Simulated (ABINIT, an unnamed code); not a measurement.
# Converging GW for MgS (Niningerite) in ABINIT, part 2 of 2

Aim: raise bands and screening cutoff together for MgS (Niningerite) and follow gap.

ABINIT 10.8.3.22 (patched build); LDA and many-body steps on it, plane waves. Known limits of the many-body steps: not at the basis limit; coarse k mesh.

So far. Step 3 (Screening, 4×4×4 mesh, 21 bands, screening to 76.2 eV): Local fields lower ε∞ by 14 %. On a Γ-centred mesh this coarse the value itself is usually too large, while a short band sum pulls it down. Step 4 (21 bands, 76.2 eV): The gap on the mesh goes from 2.56 eV to 4.30 eV, a correction of +1.75 eV.

**6. 50 bands, 141.5 eV**

This step: G0W0 on LDA, plane waves, norm-conserving pseudopotentials.

run.abi reads:

```
acell 3*1.0 Angstrom
rprim 
  0.000000000000 2.601650000000 2.601650000000
  2.601650000000 0.000000000000 2.601650000000
  2.601650000000 2.601650000000 0.000000000000
ntypat 2
znucl 12 16
natom 2
typat 1 2
xred 
  0.000000000000 0.000000000000 0.000000000000
  0.500000000000 0.500000000000 0.500000000000
pp_dirpath "pseudos"
pseudos "Mg.upf, S.upf"
ecut 38
ngkpt 4 4 4
nshiftk 1
shiftk 0 0 0
kptopt 1
chksymbreak 0
istwfk *1
occopt 1
irdwfk 1
optdriver 4
nband 50
gwcalctyp 0
ecutsigx 38
symsigma 1
nkptgw 2
kptgw 
  0.0000000000 0.0000000000 0.0000000000
  0.5000000000 0.5000000000 0.0000000000
bdgw 
  6 12
  7 10
ecuteps 5.2
irdscr 1
ppmodel 1
indata_prefix "in"
outdata_prefix "out"
tmpdata_prefix "tmp"
```

Launch:

```bash
$ abinit run.abi > log
```

Numbers of over 12 decimals in the logs are rounded to 6 here.

The log of the run:

```text
.Version 10.8.3.22 of ABINIT. v10.8.2 released Aug 2026.

 Symmetries : space group Fm -3 m (#225); Bravais cF (face-center cubic)
[... echo of the input left out ...]
== DATASET  1 ==================================================================
-   mpi_nproc: 1, omp_nthreads: -1 (-1 if OMP is not activated)

--- !DatasetInfo
iteration_state: {dtset: 1, }
dimensions: {natom: 2, nkpt: 8, mband: 50, nsppol: 1, nspinor: 1, nspden: 1, mpw: 2698, }
cutoff_energies: {ecut:  38.0, pawecutdg:  -1.0, }
electrons: {nelect:   1.60000000E+01, charge:   0.00000000E+00, occopt:   1.00000000E+00, tsmear:   1.00000000E-02, }

 SIGMA: Calculation of the GW corrections

 Based on a program developped by R.W. Godby, V. Olevano, G. Onida, and L. Reining.
 Incorporated in ABINIT by V. Olevano, G.-M. Rignanese, and M. Torrent.
.Using double precision arithmetic ; gwpc =  8

[... cell and pseudopotentials left out ...]
--------------------------------------------------------------------------------

 ==== K-mesh for the wavefunctions ====
 Number of points in the irreducible wedge :     8
[... list of points left out ...]
 Together with 48 symmetry operations and time-reversal symmetry
 yields    64 points in the full Brillouin Zone.

 ==== Q-mesh for screening function ====
 Number of points in the irreducible wedge :     8
[... list of points left out ...]
 Together with 48 symmetry operations and time-reversal symmetry
 yields    64 points in the full Brillouin Zone.

 vcoul_init : cutoff-mode = AUXILIARY_FUNCTION
 q-points for optical limit:   1
     1)      0.000010    0.000020    0.000030
 setmesh: FFT mesh size selected  =    40x   40x   40
          total number of points  =        64000

 Number of electrons calculated from density =   16.0000; Expected =   16.0000
[...]
number of omega for Sigma on real axis              0
 max omega for Sigma on real axis  [eV]           0.00
 zcut for avoiding poles [eV]                     0.10

 EPSILON^-1 parameters (SCR file):
 dimension of the eps^-1 matrix on file            137
 dimension of the eps^-1 matrix used               137
 number of plane-waves for wavefunctions          2685
 number of bands                                    50
 number of q-points in IBZ                           8
 number of frequencies                               2
 number of real frequencies                          1
 number of imag frequencies                          1

 matrix elements of self-energy operator (all in [eV])

 Perturbative Calculation

--- !SelfEnergy_ee
iteration_state: {dtset: 1, }
kpoint     : [   0.000,    0.000,    0.000, ]
spin       : 1
KS_gap     :    3.476
QP_gap     :    5.109
Delta_QP_KS:    1.633
data: !SigmaeeData |
     Band     E0 <VxcDFT>   SigX SigC(E0)      Z dSigC/dE  Sig(E)    E-E0       E
        6   4.124 -13.284 -16.382   2.080   0.783  -0.277 -14.081  -0.797   3.327
        7   4.124 -13.284 -16.382   2.080   0.783  -0.277 -14.081  -0.797   3.327
        8   4.124 -13.284 -16.382   2.080   0.783  -0.277 -14.081  -0.797   3.327
[...]
--- !SelfEnergy_ee
iteration_state: {dtset: 1, }
kpoint     : [   0.500,    0.500,    0.000, ]
spin       : 1
KS_gap     :    4.261
QP_gap     :    6.079
Delta_QP_KS:    1.818
data: !SigmaeeData |
     Band     E0 <VxcDFT>   SigX SigC(E0)      Z dSigC/dE  Sig(E)    E-E0       E
[...]
9   6.683 -10.852  -6.192  -3.503   0.817  -0.224  -9.906   0.946   7.629
       10   8.392  -8.957  -4.414  -3.654   0.821  -0.217  -8.227   0.730   9.121

== END DATASET(S) ==============================================================
================================================================================

 -outvars: echo values of variables after computation  --------
           etotal      0.0000000000E+00
            nband          50
             nkpt           8
          spgroup         225
 [... the other variables as echoed above ...]

 Calculation completed.
```

Hardware: 1 MPI rank of Arm Neoverse V2, shared host.

This step gave:

| Item | Value |
| --- | --- |
| G0W0 gap on the points computed | 4.302 eV |
| starting gap on the mesh | 2.559 eV |
| k of the valence top | 0, 0, 0 |
| k of the conduction bottom | 0.5, 0.5, 0 |
| Z at the valence top | 0.783 |
| Z at the conduction bottom | 0.817 |
| least direct G0W0 gap on the computed points | 5.109 eV |

Against G0W0 in ABINIT (4×4×4 mesh, 21 bands, screening to 76.2 eV, Godby-Needs plasmon pole), the gap moves by −0.002 eV.

**7. Screening, 4×4×4 mesh, 113 bands, screening to 217.7 eV**

This step: RPA screening on LDA, plane waves, norm-conserving pseudopotentials.

Changes to run.abi since step 6:

```diff
@@ -23,17 +23,8 @@
 irdwfk 1
-optdriver 4
-nband 50
-gwcalctyp 0
-ecutsigx 38
-symsigma 1
-nkptgw 2
-kptgw 
-  0.0000000000 0.0000000000 0.0000000000
-  0.5000000000 0.5000000000 0.0000000000
-bdgw 
-  6 12
-  7 10
-ecuteps 5.2
-irdscr 1
-ppmodel 1
+optdriver 3
+nband 113
+ecuteps 8
+inclvkb 2
+awtr 1
+symchi 1
 indata_prefix "in"
```

Launch:

```bash
$ abinit run.abi > log
```

The log of the run:

```text
.Version 10.8.3.22 of ABINIT. v10.8.2 released Aug 2026.

 Symmetries : space group Fm -3 m (#225); Bravais cF (face-center cubic)
[... echo of the input left out ...]
== DATASET  1 ==================================================================
-   mpi_nproc: 1, omp_nthreads: -1 (-1 if OMP is not activated)

--- !DatasetInfo
iteration_state: {dtset: 1, }
dimensions: {natom: 2, nkpt: 8, mband: 113, nsppol: 1, nspinor: 1, nspden: 1, mpw: 2698, }
cutoff_energies: {ecut:  38.0, pawecutdg:  -1.0, }
[...]
--------------------------------------------------------------------------------
[... chi0 elements left out ...]
 For q-point:  0.000010 0.000020 0.000030
  dielectric constant =   6.5425
  dielectric constant without local fields =   7.5245

  Average fulfillment of the sum rule on Im[epsilon] for q-point    1 :     69.13  [%]
[... wings left out ...]
  q-point number  2        q = ( 0.250000, 0.000000, 0.000000) [r.l.u.]
--------------------------------------------------------------------------------
[... chi0 elements left out ...]
  Average fulfillment of the sum rule on Im[epsilon] for q-point    2 :     76.34  [%]

 [... 6 further q-points ...]
```

This step gave:

| Property | Result |
| --- | --- |
| ε∞ with local fields, on this mesh, along the program's q direction | 6.543 |
| the same without local fields | 7.524 |
| plasma frequency | 25.03 eV |
| plane waves in the screening matrix | 259 |

**8. 113 bands, 217.7 eV**

This step: G0W0 on LDA, plane waves, norm-conserving pseudopotentials.

Changes to run.abi since step 7:

```diff
@@ -23,8 +23,17 @@
 irdwfk 1
-optdriver 3
+optdriver 4
 nband 113
+gwcalctyp 0
+ecutsigx 38
+symsigma 1
+nkptgw 2
+kptgw 
+  0.0000000000 0.0000000000 0.0000000000
+  0.5000000000 0.5000000000 0.0000000000
+bdgw 
+  6 12
+  7 10
 ecuteps 8
-inclvkb 2
-awtr 1
-symchi 1
+irdscr 1
+ppmodel 1
 indata_prefix "in"
```

Launch:

```bash
$ abinit run.abi > log
```

The log of the run:

```text
.Version 10.8.3.22 of ABINIT. v10.8.2 released Aug 2026.

 Symmetries : space group Fm -3 m (#225); Bravais cF (face-center cubic)
[... echo of the input left out ...]
== DATASET  1 ==================================================================
-   mpi_nproc: 1, omp_nthreads: -1 (-1 if OMP is not activated)

--- !DatasetInfo
iteration_state: {dtset: 1, }
dimensions: {natom: 2, nkpt: 8, mband: 113, nsppol: 1, nspinor: 1, nspden: 1, mpw: 2698, }
cutoff_energies: {ecut:  38.0, pawecutdg:  -1.0, }
[...]
Band     E0 <VxcDFT>   SigX SigC(E0)      Z dSigC/dE  Sig(E)    E-E0       E
[...]
9   6.683 -10.852  -6.192  -3.755   0.816  -0.225 -10.113   0.739   7.421
       10   8.392  -8.957  -4.414  -3.859   0.821  -0.219  -8.396   0.561   8.953

== END DATASET(S) ==============================================================
================================================================================

 -outvars: echo values of variables after computation  --------
           etotal      0.0000000000E+00
            nband         113
             nkpt           8
          spgroup         225
 [... the other variables as echoed above ...]

 Calculation completed.
```

Hardware: 1 MPI rank.

This step gave:

```
G0W0 gap on the points computed              : 4.385 eV
starting gap on the mesh                     : 2.559 eV
k of the valence top                         : 0, 0, 0
k of the conduction bottom                   : 0.5, 0.5, 0
least direct G0W0 gap on the computed points : 5.149 eV
```

Against G0W0 in ABINIT (4×4×4 mesh, 50 bands, screening to 141.5 eV, Godby-Needs plasmon pole), the gap moves by +0.083 eV.

**9. The runs together**

| run | mesh | bands | screening cutoff (eV) | DFT gap (eV) | gap on the mesh (eV) | direct (eV) | ε∞ used |
| --- | --- | --- | --- | --- | --- | --- | --- |
| 21 bands, 76.2 eV | 4×4×4 | 21 | 76.2 | 2.559 | 4.304 | 5.122 | 6.48 |
| 50 bands, 141.5 eV | 4×4×4 | 50 | 141.5 | 2.559 | 4.302 | 5.109 | 6.53 |
| 113 bands, 217.7 eV | 4×4×4 | 113 | 217.7 | 2.559 | 4.385 | 5.149 | 6.54 |

**10. What came out**

```yaml
21_bands_76p2_ev: 4.304 eV
50_bands_141p5_ev: 4.302 eV
113_bands_217p7_ev: 4.385 eV
known_limits: not at the basis limit; coarse k mesh
```

In words: From the first rung to the last the gap moves by +0.08 eV. The gap turns back along the series, so no limit is drawn from it. In the G0W0 runs levels were corrected at 2 k points alone, so a gap called «on the mesh» is the least over those, and an edge elsewhere would be missed. The 4×4×4 mesh is coarse for this cell, which bears on the long-range parts of exchange and screening.

[Paths, hosts, dates, memory and timing lines, banners, echoed tables and standing remarks are left out of the program output.]

[Logs are printed without paths, hosts, clocks, repeated set-up lines and the standing remarks that a program may print on its own settings, such as how far it seeks lower states.]

[Runs of the session that timed out or met a known fault of the program may be left out.]

[Hosts, paths, dates, database ids (printed as entryN), source tags and the programs' standing remarks are cut or masked in the printed files.]

[G0W0 gaps are taken among the corrected bands and points alone; a level outside them can change the order at an edge.]

[Where the unnamed code stands beside ABINIT at settings called matched, ABINIT's density can come from a denser mesh and the files from another edition; pairs whose starting gaps differed by over 0.03 eV were left out, so agreement reads better than it is.]
